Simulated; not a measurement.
# Monolayer H-MoS2: surface electronic structure

Wanted: the bands by layer, the work function or ionisation potential, and valence spectra of monolayer H-MoS2.

What experiments report for this system:
- Band energy, valence band maximum at K above that at Gamma: 0.16 eV (scanning tunnelling spectroscopy; monolayer grown on HOPG; 77 K; Difference of STS thresholds assigned to K and Gamma; monolayer on graphite). “Determination of band alignment in the single-layer MoS2/WSe2 heterojunction”, 2015, pmc:4518320.
- Spin–orbit splitting, valence band splitting at K: 144 meV (ARPES, EDC fit, hv=31 eV; MBE-grown epitaxial monolayer islands on graphene/Ir(111); 20 K; From a fit to the energy distribution curve at K; supported on graphene/Ir(111)). “Narrow photoluminescence peak of epitaxial MoS2 on graphene/Ir(111)”, 2018, arxiv:1809.01886.
- Spin–orbit splitting, valence band splitting at K: 150 meV (ARPES (earlier work); monolayer MoS2; rounded literature value quoted for comparison). Quoted in “Electronic Structure, Surface Doping, and Optical Response in Epitaxial WSe2 Thin Films”, 2016, arxiv:1603.06308.

Method: DFT, PBE, plane-wave PAW, default files, scalar-relativistic, in the first sound run; inputs show where later runs differ.

The database entry behind the starting cell differs from later determinations by our own check (about 0.3 % long), so it need not match the best structure at ambient conditions.

## 1. Starting point

It takes space group P6_3/mmc (No. 194, hexagonal). Conventional cell: a = 3.169 Å, b = 3.169 Å, c = 12.324 Å, α = 90.00°, β = 90.00°, γ = 120.00°. Mo has 6 S at 2.41 Å nearest. Nearest to S lie 3 Mo at 2.41 Å. Farther neighbours and most contacts between anions are not listed.

## 2. The crystal that the slab is cut from

The crystal itself, as given and without relaxation, is the reference for what the surface changes.

The input, input.yaml:

```yaml
crystal:
  lattice:
    - [3.169, 0.0, 0.0]
    - [-1.5845, 2.7444345046, 0.0]
    - [0.0, 0.0, 12.324]
  atoms:
    - { symbol: Mo, position: [0.6666666667, 0.3333333333, 0.75] }
    - { symbol: Mo, position: [0.3333333333, 0.6666666667, 0.25] }
    - { symbol: S, position: [0.6666666667, 0.3333333333, 0.377] }
    - { symbol: S, position: [0.3333333333, 0.6666666667, 0.877] }
    - { symbol: S, position: [0.6666666667, 0.3333333333, 0.123] }
    - { symbol: S, position: [0.3333333333, 0.6666666667, 0.623] }
kpoints:
  mp_grid: { grid: [12, 12, 4] }
scf:
  occupations: { method: fermi_dirac, width: 0.02 }
  n_extra_bands: 12
hamiltonian:
  xc: pbe
  pseudopotentials: { kind: paw }
output:
  forces: true
  stress: true
  efg: { contact_densities: true }
  dos:
    projected: true
    de: 0.05
    e_range: [-30, 12]
    nscf_kmesh: { grid: [18, 18, 4] }
```

Started as:

```sh
$ dft run input.yaml --threads 2 --pin off --max-ram 4096MiB --backend cpu --events-out ev --progress --plain --runs-dir out
```

Numbers of over 12 decimals in the logs are rounded to 6 here.

The log of the run:

```text
scf.n_extra_bands = 12 over 26 filled bands (N_el = 52.0): the run solves 38 bands
Mo: output.efg is read without spin–orbit coupling, which moves field gradients at and beside such atoms by some per cent and up to a factor of two; PAW files take it under magnetization.noncollinear and magnetization.spin_orbit
Engine: dft, aarch64-unknown-linux-gnu
Pseudopotentials: kind: paw
Pseudopotential: Mo, paw, valence charge 14, recommended cutoff 420 eV (normal), Mo.paw
Pseudopotential: S, paw, valence charge 6, recommended cutoff 420 eV (normal), S.paw
Functional definition: PBE
  parameter kappa = 0.804
  parameter beta = 0.066725
  exchange = pbe_x(kappa = kappa, mu = beta*pi^2/3)
  correlation = pbe_c(beta = beta)
Crystal: 6 atoms, lattice volume = 107.183 Å³
Basis set: ecut = 420 eV, 2081 PW (Γ), exchange–correlation on 48×48×180 points (8 copies of the dense FFT grid, shifted against one another)
Bands: 38, of which v1, the nominal top of the filled ones, is band 26 counted from 1 (25 counted from 0)
Symmetry: 24 space group operations
Space group: P63/mmc (ITA 194), of the structure as read, at distance tolerance 4.8e-5 Å
k-points: 57 of 576
Non-local potential: Mo, projectors of the file, l = 0: 3, l = 1: 2, l = 2: 2, l = 3: 1
Non-local potential: S, projectors of the file, l = 0: 2, l = 1: 2, l = 2: 2
PAW form: soft (Blöchl's): semilocal exchange-correlation on the pseudo side does not see the compensation charge
PAW one-centre angular grid: Mo, 590 points (default); XC on 64 Gauss nodes
PAW one-centre angular grid: S, 110 points (default); XC on 64 Gauss nodes
Initial density: superposition of atomic densities (neutral atoms: chi_scale 0, normalization atom), corrected by the library's trained network
Initial wavefunctions: pseudopotential atomic-orbital guess
Functional: x = pbe(κ = 0.804, μ = 0.219515), c = pbe(β = 0.066725)
SCF iter   1: F=—  HF=-13525.527620 eV  |F-HF|=—  |Δ(HF+E_count)|=         —  Δρ=5.48e-3  dr2=7.72e-3  ethr=1.77e-3  ⟨swp⟩=6.6  Hψ=9775  notcnv=0  defer=14
preconditioner: auto → Resta (q_TF=auto, 2.418 Å⁻¹)  ε∞=5.8  [insulator: Δε(μ)=0.887 eV  Ē_g=9.782 eV  σ=0.020 eV  W_gap=1.00  n_scr=26 (ndim 8)  ℏωp=21.5 eV  f_vac=0.016  D(μ)=0.00/eV (n_scr^D=0)  ε∞_Penn≈5.8]
SCF iter   2: F=—  HF=-13525.536449 eV  |F-HF|=—  |Δ(HF+E_count)|=   8.83e-3  Δρ=3.12e-3  dr2=2.44e-3  ethr=1.48e-5  ⟨swp⟩=2.0  Hψ=4079  notcnv=0  defer=228
SCF iter   3: F=—  HF=-13525.541332 eV  |F-HF|=—  |Δ(HF+E_count)|=   4.88e-3  Δρ=9.82e-4  dr2=2.45e-3  ethr=4.69e-6  ⟨swp⟩=2.1  Hψ=3292  notcnv=0  defer=228
SCF iter   4: F=—  HF=-13525.541075 eV  |F-HF|=—  |Δ(HF+E_count)|=   2.57e-4  Δρ=1.32e-4  dr2=2.27e-5  ethr=4.69e-6  ⟨swp⟩=1.8  Hψ=2110  notcnv=0  defer=228
SCF iter   5: F=—  HF=-13525.541214 eV  |F-HF|=—  |Δ(HF+E_count)|=   1.39e-4  Δρ=6.23e-5  dr2=3.35e-6  ethr=4.37e-8  ⟨swp⟩=2.1  Hψ=2653  notcnv=0  defer=228
SCF iter   6: F=—  HF=-13525.541218 eV  |F-HF|=—  |Δ(HF+E_count)|=   3.35e-6  Δρ=9.95e-6  dr2=1.67e-7  ethr=6.44e-9  ⟨swp⟩=2.0  Hψ=2768  notcnv=0  defer=228
SCF iter   7: F=-13525.541218 eV  HF=-13525.541218 eV  |F-HF|=8.41e-9  |Δ(HF+E_count)|=   4.71e-8  Δρ=3.03e-6  dr2=1.99e-8  ethr=1.92e-10  ⟨swp⟩=9.8  Hψ=8971  notcnv=0
SCF 1 converged in 7 iterations: F = -13525.541218 eV  dr2 = 1.99e-8
  greatest PAW one-centre occupation: 0.998 electrons in one spin orbital (limit 2), on the Mo atom at site 1 (counted from 0), in its partial waves of l = 0
NSCF: frozen V_eff on 111 k-points
SCF converged after 7 iterations
Free energy (F): -13525.541218 eV
Harris-Foulkes:  -13525.541218 eV  (|F-HF|=8.41e-9)
Internal energy: -13525.541218 eV  (E = F + TS)
E sigma→0 (E₀):  -13525.541218 eV
Fermi energy:    11.322262 eV
--- Per-component energies (eV) ---
  E_band       = -312.454384
  E_kinetic    = 1312.076495
  E_local      = -3923.156330  (includes V_loc(G=0)·N_el)
  E_nonlocal   = 398.372728
  E_hartree    = 1508.569500
  E_xc         = -757.134785
  E_vxc        = -810.201694  (∫ρ·V_xc dr)
  E_paw        = -8803.052463  (= ΣΔE_a)
  E_vpaw       = -306.676376  (= ΣTr[D̂ρ^β])
  E_aug_tail   = 0.000083  (compensation charges beyond the density's cutoff)
  E_ewald      = -3261.216446
  E_smearing   = -0.000000  (= −TS)
  E_closure    = -0.000000  (closes the sum)
  Σ components = -13525.541218   (vs F -13525.541218, Δ=0.00e0)
--- Forces (eV/Å), atoms counted from 1 ---
  atom   1  Mo     0.00000000     0.00000000     0.00000000
  atom   2  Mo    -0.00000000    -0.00000000     0.00000000
  atom   3  S     -0.00000000    -0.00000000    -0.06527217
  atom   4  S     -0.00000000     0.00000000    -0.06527217
  atom   5  S      0.00000000    -0.00000000     0.06527217
  atom   6  S      0.00000000     0.00000000     0.06527217
  max |Σ_I F_I| component: 6.94e-18 eV/Å
--- Stress (GPa, compression-positive) ---
        1.850194       0.000000      -0.000000
       -0.000000       1.850194      -0.000000
        0.000000      -0.000000       2.264902
  P = ⅓ Tr σ = 1.9884 GPa (19.884 kbar)
--- PAW observables at the nuclei: V_zz in 10²¹ V/m², potentials from the cell's mean, atoms counted from 1 ---
  atom   1  Mo V_zz =    -7.533648   η = 0.0000   by run symmetry: allowed
            electrostatic potential = -6351.101958 V   contact ρ = 595254.624950 e/Å³
  atom   2  Mo V_zz =    -7.533648   η = 0.0000   by run symmetry: allowed
            electrostatic potential = -6351.101958 V   contact ρ = 595254.624950 e/Å³
  atom   3  S  V_zz =    -5.238774   η = 0.0000   by run symmetry: allowed
            electrostatic potential = -1636.667855 V   contact ρ = 19771.442545 e/Å³
  atom   4  S  V_zz =    -5.238774   η = 0.0000   by run symmetry: allowed
            electrostatic potential = -1636.667855 V   contact ρ = 19771.442545 e/Å³
  atom   5  S  V_zz =    -5.238774   η = 0.0000   by run symmetry: allowed
            electrostatic potential = -1636.667855 V   contact ρ = 19771.442545 e/Å³
  atom   6  S  V_zz =    -5.238774   η = 0.0000   by run symmetry: allowed
            electrostatic potential = -1636.667855 V   contact ρ = 19771.442545 e/Å³
--- Band table (eV; the first three rows and the last of 57) ---
  k-point 0: bands = [... 22 lower, 8.7671, 9.7121, 9.7501, 10.8973, 12.9944, 12.9944, 13.0225, 13.0225, ... 8 higher]
  k-point 1: bands = [... 22 lower, 8.7603, 9.0607, 10.2659, 10.8335, 12.9951, 12.9951, 13.0123, 13.0123, ... 8 higher]
  k-point 2: bands = [... 22 lower, 8.7438, 8.7438, 10.6308, 10.6308, 12.9998, 12.9998, 12.9998, 12.9998, ... 8 higher]
  k-point 56: bands = [... 22 lower, 8.0259, 8.0259, 10.2004, 10.2004, 11.9460, 11.9460, 13.1986, 13.1986, ... 8 higher]
```

Elapsed: 13 s, on 2 threads of Arm Neoverse V2, shared host; peak memory 0.52 GiB; 25 s of CPU time.

The column dr2 measures how far the density is from self-consistency, as an energy; F and HF (Harris–Foulkes) agree once it is small.

Numbers from this step:

```
free energy                                    : -13525.5412 eV
Fermi energy                                   : 11.32 eV
symmetry operations                            : 24
pressure                                       : 1.988 GPa
gap on the k-mesh                              : 0.8845 eV
zero of energy                                 : valence-band maximum
share of occupied states in no projected shell : 0.0107 of the occupied states in the window
```

The DOS has structure finer than the step of the table below, so its rows give means over 1 eV, whole bins alone (the curve runs from -16.4 to 6.70 eV). Peaks (eV: height): total -12.7: 11.1, -3.8: 9.89, 1.6: 10.6, 2.1: 11.5; S 3p -6.0: 5.17, -3.8: 5.77, -2.6: 5.98, 2.1: 4.45; Mo 4d -3.8: 3.74, -1.5: 4.69, 1.6: 7.69, 2.1: 6.31; S 3s -12.7: 8.91; Mo 5p* -2.6: 0.190, 2.1: 0.451.

* holds the states left over by the projection beside any projected weight of its own. DOS against E, zero at the valence-band maximum; means over each step; values in states/eV/cell:

| E (eV) | total | S 3p | Mo 4d | S 3s | Mo 5p* | Mo 5s |
| --- | --- | --- | --- | --- | --- | --- |
| -15 | 0.321 | 0.00638 | 0.00178 | 0.183 | 8.9e-4 | 0.128 |
| -14 | 1.43 | 0.0566 | 0.0411 | 0.988 | 0.0138 | 0.330 |
| -13 | 6.25 | 0.157 | 0.788 | 5.08 | 0.0552 | 0.158 |
| -12 | 0 | 0 | 0 | 0 | 0 | 0 |
| -11 | 0 | 0 | 0 | 0 | 0 | 0 |
| -10 | 0 | 0 | 0 | 0 | 0 | 0 |
| -9 | 0 | 0 | 0 | 0 | 0 | 0 |
| -8 | 0 | 0 | 0 | 0 | 0 | 0 |
| -7 | 0.177 | 0.116 | 0.0420 | 0.00633 | 0.00224 | 0.0102 |
| -6 | 4.95 | 3.11 | 1.51 | 0.101 | 0.0732 | 0.162 |
| -5 | 3.67 | 2.35 | 0.994 | 0.187 | 0.0624 | 0.0814 |
| -4 | 5.95 | 3.59 | 1.93 | 0.236 | 0.103 | 0.101 |
| -3 | 4.77 | 2.88 | 1.67 | 0.102 | 0.0955 | 0.0175 |
| -2 | 4.81 | 3.45 | 1.13 | 0.0978 | 0.108 | 0.0222 |
| -1 | 3.54 | 1.19 | 2.19 | 0.0527 | 0.0740 | 0.0301 |
| 0 | 0.127 | 0.0497 | 0.0685 | 0.00620 | 0.00158 | 6.2e-4 |
| 1 | 1.87 | 0.550 | 1.21 | 0.0323 | 0.0619 | 0.0229 |
| 2 | 7.91 | 2.67 | 4.73 | 0.148 | 0.274 | 0.0845 |
| 3 | 3.95 | 1.67 | 1.93 | 0.135 | 0.209 | 0.00742 |
| 4 | 2.27 | 0.958 | 1.06 | 0.142 | 0.103 | 0.00309 |
| 5 | 0.0406 | 0.00227 | 0.00133 | 4.1e-4 | 0.0167 | 0.0198 |
| 6 | 1.45 | 0.0990 | 0.0416 | 0.0599 | 0.798 | 0.447 |

The spectra weight each projected shell by its atomic cross section (Dirac–Hartree–Slater) and angular factor, for unpolarised light with the analyser at 54.7° from the beam. Broadening, on top of any smearing of the DOS itself: a Gaussian of 0.3 eV and a Lorentzian of 0.05 eV plus 0 times the binding energy (full widths), Fermi edge at 77 K. Curves are cut 10 eV under the photon energy, above any shell that the free atom's threshold puts out of reach, or at the lower edge of the window: 16.4 eV at 40.8 eV, 16.4 eV at 600 eV, 16.4 eV at 1486.7 eV and 16.4 eV at 5950 eV. Dipole terms alone, which is rough above 3 keV; no background, satellites or final-state effects.

Share of each shell in the spectrum's area (%), by photon energy:

| shell | 40.8 eV | 600 eV | 1486.7 eV | 5950 eV |
| --- | --- | --- | --- | --- |
| Mo 5s | 0.1 | 0.6 | 1.1 | 4.0 |
| Mo 4d | 81.0 | 47.2 | 43.0 | 21.8 |
| S 3s | 7.4 | 22.7 | 34.2 | 62.6 |
| S 3p | 11.5 | 29.4 | 21.4 | 11.2 |

Cross sections used, in Mb an electron:

| shell | 40.8 eV | 600 eV | 1486.7 eV | 5950 eV |
| --- | --- | --- | --- | --- |
| Mo 5s | 0.027 | 0.0010 | 2.2e-4 | 1.5e-5 |
| Mo 4d | 1.6 | 0.0088 | 8.4e-4 | 8.0e-6 |
| S 3s | 0.21 | 0.0063 | 9.8e-4 | 3.4e-5 |
| S 3p | 0.14 | 0.0034 | 2.5e-4 | 2.5e-6 |

## 3. Relaxation

System of this step: MoS2. The cell holds 3 atoms: 2 S and 1 Mo. Its edges and angles: a = 3.169 Å, b = 3.169 Å, c = 18.130 Å, α = 90.0°, β = 90.0°, γ = 120.0°. It derives from MoS2. How the cell was made: sheets cut from a layered crystal; 1 sheet. Regions: L1, 1 atom (1 S); L2, 1 atom (1 Mo); L3, 1 atom (1 S). Vacuum lies along c.

Levels and vacuum steps follow bond lengths, so the atoms are relaxed first. A dispersion term is on.

The input, input.yaml:

```yaml
crystal:
  lattice:
    - [3.169, 0.0, 0.0]
    - [-1.5845, 2.744434505, 0.0]
    - [0.0, 0.0, 18.130296]
  atoms:
    - { symbol: S, position: [0.666666667, 0.333333333, 0.586327769] }
    - { symbol: Mo, position: [0.333333333, 0.666666667, 0.5] }
    - { symbol: S, position: [0.666666667, 0.333333333, 0.413672231] }
kpoints:
  mp_grid: { grid: [12, 12, 1] }
scf:
  occupations: { method: fermi_dirac, width: 0.02 }
  n_extra_bands: 8
hamiltonian:
  xc: pbe
  pseudopotentials: { kind: paw }
  dispersion: d3bj
output:
  forces: true
  write_potential: true
  volumetric_format: []
relax:
  f_tol: 0.03
  max_steps: 45
```

The log of the run:

```text
[...]
Crystal: 3 atoms, lattice volume = 157.681 Å³
Basis set: ecut = 420 eV, 3061 PW (Γ), exchange–correlation on 48×48×250 points (8 copies of the dense FFT grid, shifted against one another)
Bands: 21, of which v1, the nominal top of the filled ones, is band 13 counted from 1 (12 counted from 0)
Symmetry: 12 space group operations
[...]
k-points: 19 of 144 (time reversal used)
[...]
SCF iter   1: F=—  HF=-6763.755001 eV  |F-HF|=—  |Δ(HF+E_count)|=         —  Δρ=3.23e-3  dr2=5.27e-3  ethr=1.77e-3  ⟨swp⟩=9.6  Hψ=2695  notcnv=0  defer=3
[...]
SCF iter   6: F=-6763.764002 eV  HF=-6763.764003 eV  |F-HF|=1.43e-6  |Δ(HF+E_count)|=   1.81e-6  Δρ=2.19e-5  dr2=1.96e-6  ethr=3.31e-8  ⟨swp⟩=12.7  Hψ=2952  notcnv=0
SCF 1 converged in 6 iterations: F = -6763.764002 eV  dr2 = 1.96e-6
[...]
relax step   1: F+E_penalty+E_count = -6763.76400183 eV  Δ(F+E_penalty+E_count) = +0.000e0 eV  max|allowed force component| = 5.161e-2 eV/Å  Δτ_max = 0.0000 Å  (6 SCF iters, dr2 threshold 2.25e-5 eV, accepted)
[...]
iter 1 solved again at ethr=3.72e-7 eV; its pass at ethr=3.10e-3 eV (dr2=9.68e-5 eV) is discarded
[...]
SCF iter   5: F=-6763.764115 eV  HF=-6763.764115 eV  |F-HF|=4.74e-9  |Δ(HF+E_count)|=   1.64e-8  Δρ=2.59e-6  dr2=9.86e-9  ethr=3.85e-10  ⟨swp⟩=10.9  Hψ=2543  notcnv=0
SCF 2 converged in 5 iterations: F = -6763.764115 eV  dr2 = 9.86e-9
relax step   2: F+E_penalty+E_count = -6763.76411476 eV  Δ(F+E_penalty+E_count) = -1.129e-4 eV  max|allowed force component| = 2.326e-2 eV/Å  Δτ_max = 0.0040 Å  (5 SCF iters, accepted)
NSCF: frozen V_eff on 19 k-points
the band table was solved once a step of the walk had ended and its energy, with any forces and stress, was formed, with the checks that follow a solve (3439 applications of the Hamiltonian). They found nothing against the state; the energy, forces and stress were not computed again (output.eigenvalues in the input reference)
SCF converged after 5 iterations
Free energy (F): -6763.764115 eV
[...]
Internal energy: -6763.764115 eV  (E = F + TS)
E sigma→0 (E₀):  -6763.764115 eV
Fermi energy:    0.407768 eV
[...]
--- Forces (eV/Å), atoms counted from 1 ---
  atom   1  S      0.00000000    -0.00000000     0.02325556
  atom   2  Mo    -0.00000000    -0.00000000     0.00000000
  atom   3  S     -0.00000000    -0.00000000    -0.02325556
  max |Σ_I F_I| component: 7.86e-17 eV/Å
--- Band table (eV; the first three rows and the last of 19) ---
  k-point 0: bands = [... 9 lower, -2.2411, -1.9355, -1.9355, -0.4687, 2.3573, 2.3573, 2.6091, 2.6091, ... 4 higher]
  k-point 1: bands = [... 9 lower, -2.7256, -2.1010, -1.6103, -0.5176, 2.2218, 2.3232, 2.4912, 2.5391, ... 4 higher]
  k-point 2: bands = [... 9 lower, -2.6421, -2.4908, -1.5211, -0.7455, 1.8741, 2.1668, 2.2176, 2.9552, ... 4 higher]
  k-point 18: bands = [... 9 lower, -3.9969, -3.3308, -2.6047, -0.4555, 1.2644, 2.6241, 3.1438, 4.4956, ... 4 higher]
--- Relaxed structure (2 steps of the walk, 2 accepted, 0 SCFs on fresh bases) ---
  F+E_penalty+E_count = -6763.76411476 eV   max|allowed force component| = 2.326e-2 eV/Å
  atoms:
    - { symbol: S, position: [0.666667, 0.333333, 0.586110] }
    - { symbol: Mo, position: [0.333333, 0.666667, 0.5] }
    - { symbol: S, position: [0.666667, 0.333333, 0.413890] }
```

It took 4.3 s on 2 threads; peak memory 0.39 GiB; 8.4 s of CPU time.

Hardly anything moved in the relaxation; the energy changed by under 0.2 meV an atom.

This step gave:

```
free energy                                                         : -6763.7641 eV
Fermi energy                                                        : 0.4078 eV
symmetry operations                                                 : 12
gap on the k-mesh                                                   : 1.720 eV
ionisation potential, upper face                                    : 5.947 eV
upper vacuum level less the lowest empty level (Kohn–Sham affinity) : 4.227 eV
ionisation potential, lower face                                    : 5.947 eV
```

(Part 1 of 5 ends here.)

[Logs are printed without paths, hosts, clocks, repeated set-up lines and the standing remarks that a program may print on its own settings, such as how far it seeks lower states.]

[Hosts, paths, dates, database ids (printed as entryN), source tags and the programs' standing remarks are cut or masked in the printed files.]

[Maps of the electrostatic potential energy from the program leave out the sawtooth potential of an applied field or a dipole correction, so their vacuum need not be flat; work functions include it.]
